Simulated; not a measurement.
## Formation energy and levels of the self-interstitial O_i (4-fold void) in SnO2 (P4_2/mnm)

Aim: at which Fermi levels does O_i (4-fold void) in SnO2 (P4_2/mnm) change its charge? The model is a cell of 72 host atoms with 1 O put in.

Method: place-levels on r2SCAN runs: charge-transition levels and formation energies with image-charge correction and potential alignment at the atomic sites; PAW set soft_1.

Experimental background.

“Effect of Cu F Co-doping on the Properties of AgSnO2 Contact” (2019, pmc:6679235) quotes from earlier work for SnO2, rutile (undoped SnO2, literature value): band gap (band gap of intrinsic SnO2, quoted experimental value) 3.6 eV [Literature value cited in passing in the theory part; measurement method, temperature and …].

### Step 1. The structure

The cell holds 73 atoms: 24 Sn and 49 O. Cell: a = 9.516 Å, b = 9.516 Å, c = 9.602 Å, α = 90.0°, β = 90.0°, γ = 90.0°. It derives from SnO2 (space group P4_2/mnm). Nearest the centre at fractional (0.000, 0.250, 0.750): O73 at 0.00 Å, O17 at 1.90 Å, O15 at 1.90 Å, O54 at 1.90 Å, O52 at 1.90 Å, Sn32 at 2.51 Å, Sn14 at 2.51 Å, Sn49 at 2.51 Å.

Screening for the image-charge correction: ε∞ = (4.60, 4.60, 4.91), ε0 = (13.48, 13.48, 10.42), from a response run on this crystal (DFPT, PBEsol) at that run's own cell.

The cell's shortest repeat is 9.5 Å.

### Step 2. What was run first

Levels follow from differences of total energies between charge states, each relaxed by itself.

Each atom starts 0.05 Å or so off its site in a random direction: a symmetric start keeps its symmetry, and would miss off-centre moves and Jahn–Teller distortions. Forces are taken at one point at (¼, ¼, ¼). The cell holds 2 electrons more than the neutral one, with a uniform background that keeps it neutral on the whole.

The sampling was tested on the host first: at the k-points planned (1x1x1 shifted 0.25 0.25 0.25) its energy lies 0.000 eV an atom from the dense-mesh value, under the bound of 0.02 eV set for this test; that bounds the host's error, not the defect's.

One of the inputs; charge, spin and start change from state to state.

File qm2.relax/input.yaml:

```yaml
crystal:
  lattice:
    - [9.51550307, 0.0, 0.0]
    - [0.0, 9.51550307, 0.0]
    - [0.0, 0.0, 9.60204439]
  atoms:
    - { symbol: Sn, position: [0.25, 0.25, 0.16666667] }
    - { symbol: Sn, position: [0.0, 0.0, 0.0] }
[... 2 atom lines left out ...]
    - { symbol: O, position: [0.15297138, 0.15297138, 0.0] }
[... 1 atom line left out ...]
    - { symbol: Sn, position: [0.25, 0.25, 0.5] }
[... 1 atom line left out ...]
    - { symbol: O, position: [0.09702862, 0.40297138, 0.5] }
[... 3 atom lines left out ...]
    - { symbol: Sn, position: [0.25, 0.25, 0.83333333] }
    - { symbol: Sn, position: [0.0, 0.0, 0.66666667] }
    - { symbol: O, position: [0.09702862, 0.40297138, 0.83333333] }
[... 1 atom line left out ...]
    - { symbol: O, position: [0.15297138, 0.15297138, 0.66666667] }
    - { symbol: O, position: [0.34702862, 0.34702862, 0.66666667] }
[... 1 atom line left out ...]
    - { symbol: Sn, position: [0.0, 0.5, 0.0] }
[... 11 atom lines left out ...]
    - { symbol: Sn, position: [0.0, 0.5, 0.66666667] }
[... 9 atom lines left out ...]
    - { symbol: O, position: [0.84702862, 0.34702862, 0.0] }
    - { symbol: Sn, position: [0.75, 0.25, 0.5] }
[... 2 atom lines left out ...]
    - { symbol: O, position: [0.90297138, 0.09702862, 0.5] }
[... 2 atom lines left out ...]
    - { symbol: Sn, position: [0.75, 0.25, 0.83333333] }
[... 2 atom lines left out ...]
    - { symbol: O, position: [0.90297138, 0.09702862, 0.83333333] }
    - { symbol: O, position: [0.65297138, 0.15297138, 0.66666667] }
    - { symbol: O, position: [0.84702862, 0.34702862, 0.66666667] }
[... 15 atom lines left out ...]
    - { symbol: O, position: [0.90297138, 0.59702862, 0.83333333] }
[... 2 atom lines left out ...]
    - { symbol: O, position: [0.0, 0.25, 0.75] }
  host:
    repeats: [2, 2, 3]
    atoms:
      - { symbol: Sn, position: [0.5, 0.5, 0.5] }
      - { symbol: Sn, position: [0.0, 0.0, 0.0] }
      - { symbol: O, position: [0.19405723, 0.80594277, 0.5] }
      - { symbol: O, position: [0.80594277, 0.19405723, 0.5] }
      - { symbol: O, position: [0.30594277, 0.30594277, 0.0] }
      - { symbol: O, position: [0.69405723, 0.69405723, 0.0] }
total_charge: -2
basis:
  ecutwfc: 500
  xc_grid: 2
hamiltonian:
  xc: r2scan
  pseudopotentials: { kind: paw, paw: { folder: soft_1 } }
kpoints:
  mp_grid: { grid: [1, 1, 1], shift: [0.25, 0.25, 0.25] }
scf:
  occupations: { method: fixed }
  max_iter: 80
output:
  forces: true
  charged_corrections:
    epsilon: [4.6, 4.6, 4.91]
    static_epsilon: [13.48, 13.48, 10.42]
    defect_position: [0.0, 0.25, 0.75]
relax:
  f_tol: 0.02
  max_steps: 80
  random_displacement: { amplitude: 0.05, seed: 4453 }
checkpoint:
  write: "../qm2.relax.run"
  compress: false
  write_wavefunctions: true
  write_every: 100000
```

On the command line:

```sh
> dft run input.yaml --threads 4 --pin off --max-ram 15073MiB --backend cpu --events-out ev --progress --plain --runs-dir out
```

Defect states can disperse in a cell of this size, so the energy is taken again at a 2×2×2 shifted mesh, on the relaxed structure.

The run of this state that the levels use, under r2SCAN:

File qm2.point/input.yaml:

```yaml
crystal:
  checkpoint: "../qm2.relax.run"
  host: checkpoint
total_charge: -2
basis:
  ecutwfc: 500
  xc_grid: 2
hamiltonian:
  xc: r2scan
  pseudopotentials: { kind: paw, paw: { folder: soft_1 } }
kpoints:
  mp_grid: { grid: [2, 2, 2], shift: [0.5, 0.5, 0.5] }
scf:
  occupations: { method: fermi_dirac, width: 0.01 }
  max_iter: 80
output:
  forces: true
  eigenvalues: true
  charged_corrections:
    epsilon: [4.6, 4.6, 4.91]
    static_epsilon: [13.48, 13.48, 10.42]
    defect_position: [0.0, 0.25, 0.75]
  eigenstates: { localisation: true }
  populations: true
checkpoint:
  read: "../qm2.relax.run"
  write: "../qm2.point.run"
  compress: false
  write_wavefunctions: false
  write_every: 100000
```

Relaxations under r2SCAN at one point at (¼, ¼, ¼); times on 4 threads of Arm Neoverse V2, shared host:

| charge | moment (μB) | occupations | outcome | steps | largest displacement against the far atoms (Å) | time |
| --- | --- | --- | --- | --- | --- | --- |
| −2 | 0 | fixed | converged | 13 | 0.75 | 6.6 min |
| −2 | 2 | fixed | converged | 11 | 1.02 | 11 min |
| −1 | 1 | fixed | converged | 10 | 1.01 | 10 min |
| 0 | 0 | fixed | converged | 17 | 1.17 | 8 min |
| 0 | 2 | fixed | converged | 10 | 0.46 | 11 min |
| +1 | 1 | fixed | converged | 15 | 1.09 | 18 min |

Single points under r2SCAN at a 2×2×2 shifted mesh; times on 4 threads of Arm Neoverse V2, shared host:

| charge | moment (μB) | occupations | outcome | time |
| --- | --- | --- | --- | --- |
| −2 | 0 | fermi-dirac | converged | 2.5 min |
| −2 | 2 | fermi-dirac | converged | 5.9 min |
| −1 | 1 | fermi-dirac | converged | 5.6 min |
| 0 | 0 | fermi-dirac | converged | 2.7 min |
| 0 | 2 | fermi-dirac | converged | 5.6 min |
| +1 | 1 | fermi-dirac | converged | 5.7 min |

Distances (Å) from O73 to the nearest atoms after relaxation with r2SCAN:

| charge | moment (μB) | 1. | 2. | 3. | 4. | 5. | 6. |
| --- | --- | --- | --- | --- | --- | --- | --- |
| −2 | 0 | Sn 2.09 | Sn 2.21 | Sn 2.25 | O 2.38 | O 2.39 | O 2.47 |
| −2 | 2 | Sn 2.02 | O 2.04 | Sn 2.13 | O 2.42 | O 2.54 | O 2.65 |
| −1 | 1 | Sn 2.01 | O 2.04 | Sn 2.12 | O 2.41 | O 2.54 | O 2.65 |
| 0 | 0 | O 1.49 | Sn 2.04 | Sn 2.19 | O 2.48 | O 2.57 | Sn 2.69 |
| 0 | 2 | O 2.08 | Sn 2.13 | O 2.15 | O 2.18 | Sn 2.45 | O 2.52 |
| +1 | 1 | O 1.39 | Sn 2.09 | O 2.43 | O 2.46 | O 2.51 | O 2.63 |

### Step 3. Levels against the band edges, r2SCAN

A charged cell interacts with its images and the background, and its potential has another zero than the host's. place-levels removes the first by a point-charge model, screened by the static dielectric constant since the ions have relaxed around the charge, and the second by comparing potentials at atoms far from the defect.

The host is a run of the defect-free crystal in the same cutoffs, grids and k-points, so that basis and sampling errors cancel in part in the differences. The host is run in a cell of 6 atoms on a matching mesh. Its band edges are searched through the zone by a band path, so the gap is smaller than, or equal to, that on the mesh. Chemical potentials are energies per atom of O (O2 molecule), run with the same functional and cutoff.

File levels.point.yaml:

```yaml
host:
  run: host.point.run
states: [qm2.point.run, qm2_M2.point.run, qm1_M1.point.run, q0.point.run, q0_M2.point.run, qp1_M1.point.run]
geometry_from:
  qm2.point.run: qm2.relax.run
  qm2_M2.point.run: qm2_M2.relax.run
  qm1_M1.point.run: qm1_M1.relax.run
  q0.point.run: q0.relax.run
  q0_M2.point.run: q0_M2.relax.run
  qp1_M1.point.run: qp1_M1.relax.run
  host.point.run: host.relax.run
chemical_potentials:
  O:
    energy: -565.989614
    dataset: <sha256 of the dataset>
epsilon: [4.6, 4.6, 4.91]
static_epsilon: [13.48, 13.48, 10.42]
vertical:
  - { from: qm2.point.run, to: qm2.point_neutral.run }
  - { from: qm2_M2.point.run, to: qm2_M2.point_neutral.run }
  - { from: qm1_M1.point.run, to: qm1_M1.point_neutral.run }
  - { from: qp1_M1.point.run, to: qp1_M1.point_neutral.run }
```

On the command line:

```sh
> dft place-levels levels.point.yaml -- --threads 4 --pin off --max-ram 15073MiB
```

Numbers of over 12 decimals in the logs are rounded to 6 here.

Log:

```text
[... repeated set-up lines and file paths are left out, and long positions are rounded to six places ...]
(+1/0) 0.083 eV beneath the valence edge, in the valence band
(0/-1) 2.392 eV above the valence edge, in the conduction band; not on the lower envelope
(-1/-2) 2.304 eV above the valence edge, in the conduction band; not on the lower envelope
(0/-2) 2.348 eV above the valence edge, in the conduction band: charges between them are lowest nowhere
formation energy of charge +1: +2.678 eV with the Fermi level at the valence edge
formation energy of charge 0: +2.595 eV with the Fermi level at the valence edge
formation energy of charge -1: +4.988 eV with the Fermi level at the valence edge
formation energy of charge -2: +7.292 eV with the Fermi level at the valence edge
vertical -2 to 0: no energy, since no alignment is typed
  the change from vertical[0].from (qm2.point.run) to vertical[0].to (qm2.point_neutral.run): by its potential at epsilon [4.6, 4.6, 4.91] it stands at 0.922 0.280 0.709, with an rms radius of about 4.0 Å (2.4 2.5 2.0 Å across the planes of the cell's [...]
vertical -2 to 0: no energy, since no alignment is typed
  the change from vertical[1].from (qm2_M2.point.run) to vertical[1].to (qm2_M2.point_neutral.run): by its spins about the atoms it stands at 0.146 0.149 0.668, with an rms radius of about 3.5 Å (2.0 2.0 1.9 Å across the planes of the cell's vectors); [...]
vertical -1 to 0: no energy, since no alignment is typed
  the change from vertical[2].from (qm1_M1.point.run) to vertical[2].to (qm1_M1.point_neutral.run): by its potential at epsilon [4.6, 4.6, 4.91] it stands at 0.145 0.149 0.668, with an rms radius of about 2.0 Å (1.3 1.2 0.9 Å across the planes of the cell's [...]
vertical +1 to 0: no energy, since no alignment is typed
  the change from vertical[3].from (qp1_M1.point.run) to vertical[3].to (qp1_M1.point_neutral.run): by its potential at epsilon [4.6, 4.6, 4.91] it stands at 0.096 0.313 0.828, with an rms radius of about 1.1 Å (0.0 0.9 0.6 Å across the planes of the cell's [...]
  edges by r2scan, gap 1.795 eV; the host is sampled to repeats of 26.91 Å
  the defect's cells are sampled to repeats of 26.91 Å, like sampling
  charge +1: -172803.0618 eV with its correction of +0.269 eV, at epsilon [13.48, 13.48, 10.42], aligned at sites: +0.0975 eV, mean over 36 atomic sites at or beyond 4.76 Å from the defect at [0.0000, 0.2500, 0.7500], with +0.000000 for the charge's moments [...]
  charge 0: +0.000 eV for its dipole among its images, +0.000 omitted
  charge -1: -172782.8854 eV with its correction of +0.033 eV, at epsilon [13.48, 13.48, 10.42], aligned at sites: +0.1388 eV, mean over 36 atomic sites at or beyond 4.76 Å from the defect at [0.0000, 0.2500, 0.7500], with -0.000000 for the charge's moments [...]
  charge -2: -172771.6473 eV with its correction of +0.339 eV, at epsilon [13.48, 13.48, 10.42], aligned at sites: +0.1742 eV, mean over 36 atomic sites at or beyond 4.76 Å from the defect at [0.0000, 0.2500, 0.7500], with +0.000000 for the charge's moments [...]
  charge 0: states[4] (q0_M2.point.run) stands 1.507 eV higher, with a moment of 2.00 μB against 0.00
  charge -2: states[1] (qm2_M2.point.run) stands 0.854 eV higher, with a moment of 2.00 μB against 0.00
  of states[5] (qp1_M1.point.run): its displacements don't fall off away from the defect: farther atoms stand 0.032 Å off the host's places. [...]
  of states[3] (q0.point.run): its displacements don't fall off away from the defect: farther atoms stand 0.026 Å off the host's places. [...]
  of states[2] (qm1_M1.point.run): its displacements don't fall off away from the defect: farther atoms stand 0.034 Å off the host's places. [...]
  of states[0] (qm2.point.run): it parts from the run at its places by a charge that spreads by about 2.5 Å along one vector (1.6 Å or more is wide), by its potential at epsilon [4.6, 4.6, 4.91], taken for that of held ions (one typed too small widens it), [...]
  of states[4] (q0_M2.point.run): its displacements don't fall off away from the defect: farther atoms stand 0.016 Å off the host's places. [...]
  of states[1] (qm2_M2.point.run): it parts from the run at its places by a charge that spreads by about 2 Å along one vector (1.6 Å or more is wide), by the spins about the atoms, where the cell does not tell a trapped carrier from a band state. [...]
  of vertical[0].from (qm2.point.run): its displacements don't fall off away from the defect: farther atoms stand 0.064 Å off the host's places. [...]
  vertical[0].to (qm2.point_neutral.run): levels filled in part (TS 0.019 eV): its energy is of no whole electron's
  of vertical[0].to (qm2.point_neutral.run): its displacements don't fall off away from the defect: farther atoms stand 0.064 Å off the host's places. [...]
  of vertical[1].from (qm2_M2.point.run): its displacements don't fall off away from the defect: farther atoms stand 0.033 Å off the host's places. [...]
  of vertical[1].to (qm2_M2.point_neutral.run): its displacements don't fall off away from the defect: farther atoms stand 0.033 Å off the host's places. [...]
  of vertical[2].from (qm1_M1.point.run): its displacements don't fall off away from the defect: farther atoms stand 0.034 Å off the host's places. [...]
  of vertical[2].to (qm1_M1.point_neutral.run): its displacements don't fall off away from the defect: farther atoms stand 0.034 Å off the host's places. [...]
  of vertical[3].from (qp1_M1.point.run): its displacements don't fall off away from the defect: farther atoms stand 0.032 Å off the host's places. [...]
  of vertical[3].to (qp1_M1.point_neutral.run): its displacements don't fall off away from the defect: farther atoms stand 0.032 Å off the host's places. [...]
```

The job ended after 0.59 s (4 threads of Arm Neoverse V2, shared host).

(Part 1 of 2 ends here.)

[Logs are printed without paths, hosts, clocks, repeated set-up lines and the standing remarks that a program may print on its own settings, such as how far it seeks lower states.]

[Hosts, paths, dates, database ids (printed as entryN), source tags and the programs' standing remarks are cut or masked in the printed files.]

[Where a table of states has a column of steps, it counts the stored structures, which are thinned; the runs took as many ionic steps or more.]

[A defect's name tells the site on which it was built; relaxed atoms can leave that site.]

[For some hosts the program warned that the k-mesh of the response run may be too coarse for force constants and the static dielectric constant; such warnings are not shown here.]
